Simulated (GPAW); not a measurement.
**Energy-loss spectra of Sb2Au at finite momentum**

What would EELS show for Sb2Au at finite q?

Program: GPAW 26.7.0. Level of theory: DFT, revPBE, plane-wave PAW (GPAW data sets), scalar-relativistic, RPA, finite momentum transfer. Results are calculated unless marked as measured.

## 1. The structure

Symmetry: Fm-3m, No. 225, cubic system. Conventional cell: a = 6.656 Å, b = 6.656 Å, c = 6.656 Å, α = 90.00°, β = 90.00°, γ = 90.00°. Nearest to Au lie 8 Sb at 2.88 Å. Nearest to Sb lie 4 Au at 2.88 Å. Farther neighbours are not listed.

## 2. Ground state

First the ground state: is it a metal or has it a gap?

This step: DFT, revPBE, plane-wave PAW (GPAW data sets), scalar-relativistic, ground state (GPAW 26.7.0).

gs.py

```python
from ase import Atoms
from ase.dft.bandgap import bandgap
from gpaw import GPAW, PW, FermiDirac

atoms = Atoms(['Au', 'Sb', 'Sb'],
              cell=[[0.000000000000, 3.328000000000, 3.328000000000],
                    [3.328000000000, 0.000000000000, 3.328000000000],
                    [3.328000000000, 3.328000000000, 0.000000000000]],
              scaled_positions=[[0.000000000000, 0.000000000000, 0.000000000000],
                                [0.750000000000, 0.750000000000, 0.750000000000],
                                [0.250000000000, 0.250000000000, 0.250000000000]],
              pbc=[True, True, True])
atoms.calc = GPAW(mode=PW(400), xc='revPBE', kpts={'size': (6, 6, 6), 'gamma': True},
                  occupations=FermiDirac(0.05), maxiter=150, txt='gs.txt')
print('energy (eV)', atoms.get_potential_energy())
print('Fermi level (eV)', atoms.calc.get_fermi_level())
print('valence electrons', atoms.calc.get_number_of_electrons())
print('gap (eV)', bandgap(atoms.calc, output=None)[0])
print('direct gap (eV)', bandgap(atoms.calc, direct=True, output=None)[0])
atoms.calc.write('gs.gpw')
```

Launch:

```
$ OMP_NUM_THREADS=1 python gs.py
```

Numbers of over 12 decimals in the logs are rounded to 6 here.

What it wrote:

```text
__  _  _
 | _ |_)|_||  |
 |__||  | ||/\| - 26.7.0

Versions:
  Python: 3.12.14
  ASE:    3.29.0
  Numpy:  2.5.5
  Scipy:  1.18.1
  Libxc:  7.0.0

Input parameters:
  mode=PW(ecut=400.0),
  kpts=MonkhorstPack(size=(6, 6, 6), gamma=True),
  maxiter=150,
  occupations=Occupations(name='fermi-dirac', width=0.05, fixmagmom=False),
  xc=XC(name='revPBE')

Diagonalizing LCAO Hamiltonian
Converting LCAO to pw mode

[...]
| band index |      eig [eV] | occ [0-2] |
|          0 |       -20.981 |     2.000 |
|        ... |               |           |
|         12 |         2.073 |     2.000 |
|         13 |         2.073 |     2.000 |
[...]
|         25 |        11.356 |     0.000 |
|         26 |        11.356 |     0.000 |

No gap
No difference between direct/indirect transitions

--- standard output ---
energy (eV) -10.145277
Fermi level (eV) 8.843505
valence electrons 41.0
gap (eV) 0.0
direct gap (eV) 0.0
[key lines of the parts left out:]
Converged in 9 steps
Free energy:     -10.152226
dipole moment: (-23.017985, -23.017985, -23.017985)  # |e|*Ang
```

It took 12 s on 1 thread of Intel Xeon Platinum 8488C (Sapphire Rapids), shared host; peak memory 0.16 GiB.

Read-outs, printed or worked out from the files:

```
energy       : -10.15 eV
Fermi energy : 8.844 eV
electrons    : 41
```

There are states at the Fermi level within the smearing, so the occupations stay smeared.

## 3. Bands for the response

At the fixed density, many empty bands are solved on the mesh of the response, since the spectrum sums over them.

This step: DFT, revPBE, plane-wave PAW (GPAW data sets), scalar-relativistic, bands at fixed density (GPAW 26.7.0).

nscf.py

```python
from ase.dft.bandgap import bandgap
from gpaw import GPAW, FermiDirac

calc = GPAW('gs.gpw').fixed_density(kpts={'size': (12, 12, 12), 'gamma': True}, nbands=63, convergence={'bands': 57},
                                    occupations=FermiDirac(0.05), txt='nscf.txt')
print('gap (eV)', bandgap(calc, output=None)[0])
print('direct gap (eV)', bandgap(calc, direct=True, output=None)[0])
print('top band over the Fermi level (eV)', min(calc.get_eigenvalues(kpt=k)[56] for k in range(len(calc.get_ibz_k_points()))) - calc.get_fermi_level())
calc.write('full.gpw', mode='all')
```

Launch:

```
$ OMP_NUM_THREADS=1 python nscf.py
```

What it wrote:

```text
Diagonalizing LCAO Hamiltonian
Converting LCAO to pw mode
convergence criteria:
- Maximum integral of absolute [eigenst]ate change: 4e-08 eV^2 / valence electron
maximum number of iterations: 150

SCF iterations
|iter     |      energy | eigst |  dens |
|iter:   1||             | +3.33 |       |
|iter:   2||             | +2.17 |       |
|iter:   3||             | +1.18 |       |
[...]
|iter:  13||             | -6.36 |       |
|iter:  14||             | -6.98 |       |
|iter:  15||             | -7.43c|       |
SCF steps: 15
  __  _  _
 | _ |_)|_||  |
 |__||  | ||/\| - 26.7.0

Versions:
  Python: 3.12.14
  ASE:    3.29.0
  Numpy:  2.5.5
  Scipy:  1.18.1
  Libxc:  7.0.0

Input parameters:
  mode=PW(ecut=400.0),
  convergence={'bands': 57},
  gpts=array([24, 24, 24]),
  kpts=MonkhorstPack(size=(12, 12, 12), gamma=True),
  maxiter=150,
  nbands=63,
  occupations=Occupations(name='fermi-dirac', width=0.05, fixmagmom=False),
  parallel={},
  xc=XC(name='revPBE')

--- standard output ---
gap (eV) 0.0
direct gap (eV) 0.0
top band over the Fermi level (eV) 26.833533
```

The job ended after 3 min (1 thread; peak memory 0.28 GiB).

## 4. Loss at finite momentum

At finite momentum transfer the loss function −Im 1/ε shows plasmons and single-particle transitions.

This step: DFT, revPBE, plane-wave PAW (GPAW data sets), scalar-relativistic, RPA, finite momentum transfer (GPAW 26.7.0).

eels.py

```python
import numpy as np
from gpaw.response.df import DielectricFunction

df = DielectricFunction('full.gpw', frequencies={'type': 'nonlinear', 'domega0': 0.03, 'omega2': 8},
                        ecut=30,
                        eta=0.1,
                        nbands=57,
                        txt='df.txt')
for i, q_c in enumerate([[0.0833333333, 0.0833333333, 0.0000000000], [0.2500000000, 0.2500000000, 0.0000000000], [0.5000000000, 0.5000000000, 0.0000000000]]):
    df.get_eels_spectrum(xc='RPA', q_c=np.array(q_c), filename=f'eels_{i}.csv')
```

Launch:

```
$ OMP_NUM_THREADS=1 python eels.py
```

What it wrote:

```text
Using integrator: PointIntegrator
NonLinearFrequencyDescriptor(from 0.000 to 60.499 eV, 489 points)
Nonperiodic BCs:  [False False False]
Using integrator: PointIntegrator
NonLinearFrequencyDescriptor(from 0.000 to 60.499 eV, 489 points)
Nonperiodic BCs:  [False False False]
Using integrator: PointIntegrator

Calculating chi0 body with:
    Ground state adapter containing:
    Number of spins: 1
    Number of kpoints: 1728
    Number of irreducible kpoints: 72
    Number of completely occupied states: 17
    Number of partially occupied states: 23

    Linear response parametrization:
    q_c: [0.0833333333, 0.0833333333, 0.0]
    Number of frequency points: 489
    Planewave cutoff: 30.0
    Number of bands: 57
    Number of planewaves: 27
    Broadening (eta): 0.1

Integrating chi0 body.

Symmetries of q_c:
    Direct symmetries (Uq -> q): 8
    Indirect symmetries (TUq -> q): 0
In total 8 allowed symmetries.

294 groups of equivalent kpoints. 82.986111% reduction.

Integral kind: spectral function
```

The job ended after 3.1 min (1 thread; peak memory 0.27 GiB).

This step gave:

* centre of weight of the strongest loss peak in the window: 17.84 eV

The momentum lies along (0.00, 0.00, 1.00); shown as far as the bands summed reach, 27 eV; sum at mesh points, not converged in k. Table of loss function −Im 1/ε(q,E) by energy loss; read off at these points:

```
energy loss (eV)  q = 0.16 Å⁻¹  q = 0.47 Å⁻¹  q = 0.94 Å⁻¹
             0.0             0             0             0
             1.0        0.0110        0.0163       0.00949
             2.0        0.0287        0.0485        0.0645
             3.0        0.0591        0.0569        0.0789
             4.0        0.0642        0.0537        0.0918
             5.0        0.0914        0.0720        0.0758
             6.0         0.119         0.123        0.0878
             7.0         0.167         0.165         0.119
             8.0         0.212         0.153         0.141
             9.0         0.244         0.191         0.229
            10.0         0.389         0.285         0.322
            11.0         0.708         0.400         0.260
            12.0         0.934         0.628         0.312
            13.0         0.990         0.832         0.320
            14.0          1.17         0.801         0.442
            15.0          1.29          1.13         0.507
            16.0          1.66          1.45         0.615
            17.0          1.82          1.63         0.789
            18.0          2.24          2.08         0.998
            18.2          2.30          2.07          1.08
            18.7          2.11          2.16          1.43
            19.0          1.89          2.07          1.37
            20.0          1.46          1.75          1.76
            20.7          1.22          1.45          2.05
            21.0          1.12          1.38          1.93
            22.0         0.965          1.15          1.53
            23.0         0.828         0.911          1.30
            24.0         0.645         0.726         0.950
            25.0         0.546         0.591         0.795
            26.0         0.466         0.509         0.754
```

The loss function −Im 1/ε(q,E) (q = 0.16 Å⁻¹) has its highest peak at 18.2 eV.

## 5. Loss with ALDA

ALDA on top of RPA lets exchange and correlation respond too.

This step: DFT, revPBE, plane-wave PAW (GPAW data sets), scalar-relativistic, linear-response TDDFT with the ALDA kernel, finite momentum transfer (GPAW 26.7.0).

eels.py

```python
import numpy as np
from gpaw.response.df import DielectricFunction

df = DielectricFunction('full.gpw', frequencies={'type': 'nonlinear', 'domega0': 0.03, 'omega2': 8},
                        ecut=30,
                        eta=0.1,
                        nbands=57,
                        txt='df.txt')
for i, q_c in enumerate([[0.0000000000, 0.2500000000, 0.0000000000], [0.0000000000, 0.5000000000, 0.0000000000]]):
    df.get_eels_spectrum(xc='ALDA', q_c=np.array(q_c), filename=f'eels_{i}.csv')
```

Launch:

```
$ OMP_NUM_THREADS=1 python eels.py
```

What it wrote:

```text
Using integrator: PointIntegrator
NonLinearFrequencyDescriptor(from 0.000 to 60.499 eV, 489 points)
Nonperiodic BCs:  [False False False]
Using integrator: PointIntegrator
NonLinearFrequencyDescriptor(from 0.000 to 60.499 eV, 489 points)
Nonperiodic BCs:  [False False False]
Using integrator: PointIntegrator

Calculating chi0 body with:
    Ground state adapter containing:
    Number of spins: 1
    Number of kpoints: 1728
    Number of irreducible kpoints: 72
    Number of completely occupied states: 17
    Number of partially occupied states: 23

    Linear response parametrization:
    q_c: [0.0, 0.25, 0.0]
    Number of frequency points: 489
    Planewave cutoff: 30.0
    Number of bands: 57
    Number of planewaves: 27
    Broadening (eta): 0.1

Integrating chi0 body.

Symmetries of q_c:
    Direct symmetries (Uq -> q): 6
    Indirect symmetries (TUq -> q): 0
In total 6 allowed symmetries.

364 groups of equivalent kpoints. 78.935185% reduction.

Integral kind: spectral function
```

Elapsed: 2.6 min, on 1 thread; peak memory 0.53 GiB.

Numbers from this step:

```
centre of weight of the strongest loss peak in the window : 18.04 eV
```

The momentum lies along (0.58, -0.58, 0.58); shown as far as the bands summed reach, 27 eV; sum at mesh points, not converged in k. Table of loss function −Im 1/ε(q,E) by energy loss; read off at these points:

```
energy loss (eV)  q = 0.41 Å⁻¹  q = 0.82 Å⁻¹
             0.0             0             0
             1.0       0.00794        0.0141
             2.0        0.0260        0.0350
             3.0        0.0390        0.0668
             4.0        0.0756        0.0919
             5.0         0.145         0.133
             6.0         0.175         0.181
             7.0         0.168         0.185
             8.0         0.200         0.229
             9.0         0.239         0.283
            10.0         0.374         0.353
            11.0         0.492         0.333
            12.0         0.670         0.414
            13.0         0.813         0.513
            14.0         0.915         0.632
            15.0          1.28         0.825
            16.0          1.57          1.12
            17.0          1.69          1.18
            18.0          2.18          1.54
            18.2          2.25          1.61
            18.9          1.89          1.66
            19.0          1.84          1.65
            20.0          1.54          1.42
            21.0          1.29          1.30
            22.0          1.02          1.11
            23.0         0.874          1.04
            24.0         0.729         0.920
            25.0         0.608         0.786
            26.0         0.585         0.765
```

The loss function −Im 1/ε(q,E) (q = 0.41 Å⁻¹) has its highest peak at 18.2 eV.

## 6. Results

```yaml
centre_of_weight_of_the_strongest_loss_peak_in_the_window: 17.8 eV
centre_of_weight_of_the_strongest_loss_peak_in_the_window: 18.0 eV
```

**Reading.** At q = 0.16 Å⁻¹ the loss function has distinct maxima near 14.2 eV, 16.9 eV and 18.2 eV. Heights and fine structure depend on the k-mesh and the broadening typed. Spin-orbit coupling is left out although heavy atoms are present. The window ends at 27 eV, and stronger loss can lie above it. 

[Machine, clock and banner lines and Python warnings are left out of the logs.]

[Logs are printed without paths, hosts, clocks, repeated set-up lines and the standing remarks that a program may print on its own settings, such as how far it seeks lower states.]

[Hosts, paths, dates, database ids (printed as entryN), source tags and the programs' standing remarks are cut or masked in the printed files.]
